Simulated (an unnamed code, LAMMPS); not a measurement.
## Amorphous carbon (96 atoms): a reference run and its variants

Density of this cell: 2.69 g/cm³. The cell holds 96 atoms: 96 C. Its edges and angles: a = 8.925 Å, b = 8.925 Å, c = 8.925 Å, α = 90.0°, β = 90.0°, γ = 90.0°. 96 atoms (96 C) placed at random at 2.69 g/cm³, melted at 6000 K for 10 ps at fixed volume with the Tersoff potential (Tersoff, Phys. Rev. B 39, 5566 (1989)). Quenched from 6000 K to 700 K at 200 K/ps and fixed volume, held 5 ps.

Geometry: as in the input.

Reference run: Kohn-Sham DFT, PBE, PAW (set soft_2), plane waves (unnamed code), cutoff 420 eV, k-mesh 2×2×2, fermi-dirac smearing of 0.025 eV.

- r.m.s. force component: 1.862 eV/Å
- pressure: -1.815 GPa
- spacing of highest filled and lowest empty level: 0.0121 eV
- SCF cycles: 10
- time: 68 s on 4 threads of Arm Neoverse V2, shared host

Q: Estimate how much each variant changes the results, and its time and memory.
- functional revPBE
- Γ point alone
- cutoff 350 eV
- support functions low
- dispersion D3(BJ)+ATM
- cutoff 200 eV
- own harder PAW set (820 eV)
- support functions high
- crystal.symmetry.detect = false

Each row is set against the plane-wave reference (Kohn-Sham DFT, PBE, PAW (set soft_2), plane waves; r.m.s. force component 1.86 eV/Å). Energies are set beside the reference only for runs with its functional, potentials and electron count. The program adds a Pulay correction for the finite basis to its stress, so pressure follows the cutoff otherwise than in a code without one. Times are for 4 threads of Arm Neoverse V2, shared host. The reference's time includes the DOS, ELF and grids, which some other runs skip.

```
                            run  Δ force, r.m.s. (meV/Å)  share of r.m.s. force (%)  Δ energy (meV/atom)  Δ pressure (GPa)  cycles     time  host memory (GiB)
                      reference                        -                          -                    -                 -      10     68 s                4.5
              functional revPBE                     26.6                       1.43                    -              3.50      10     61 s                4.5
                  Γ point alone                      192                       10.3                -2.78           -0.0626       9    6.9 s               0.89
                  cutoff 350 eV                     14.9                      0.799                 26.6            -0.132      10     48 s                3.6
          support functions low                     1.11                     0.0594                -3.63           -0.0158      13  2.2 min                1.9
          dispersion D3(BJ)+ATM                     61.2                       3.29                    -            -0.752      10     63 s                4.5
                  cutoff 200 eV                      385                       20.7                 1625              23.5      10     25 s                1.9
    own harder PAW set (820 eV)                     1.93                      0.104                    -           -0.0245      12  2.8 min                6.3
         support functions high                    0.943                     0.0507                -3.64           -0.0223      18  4.9 min                3.3
crystal.symmetry.detect = false                    0.001                          0                    -                 0      10     60 s                4.5
```

Among the changes of functional, dispersion, potentials or spin set against this reference, dispersion D3(BJ)+ATM moves the forces most, by 61 meV/Å r.m.s. (3.3 %). Among numerical settings the force difference runs from 0.001 meV/Å (crystal.symmetry.detect = false) to 385 meV/Å (cutoff 200 eV). At 96 atoms the fastest of the runs at a preset level, support functions low, takes roughly 1.9 times the time of plane waves (whose run also made extra analyses, so the like-for-like ratio is larger), in 13 SCF cycles against 10. Differences between support functions and plane waves include what basis error the plane-wave run still has. 

[Logs are printed without paths, hosts, clocks, repeated set-up lines and the standing remarks that a program may print on its own settings, such as how far it seeks lower states.]

[Hosts, paths, dates, database ids (printed as entryN), source tags and the programs' standing remarks are cut or masked in the printed files.]
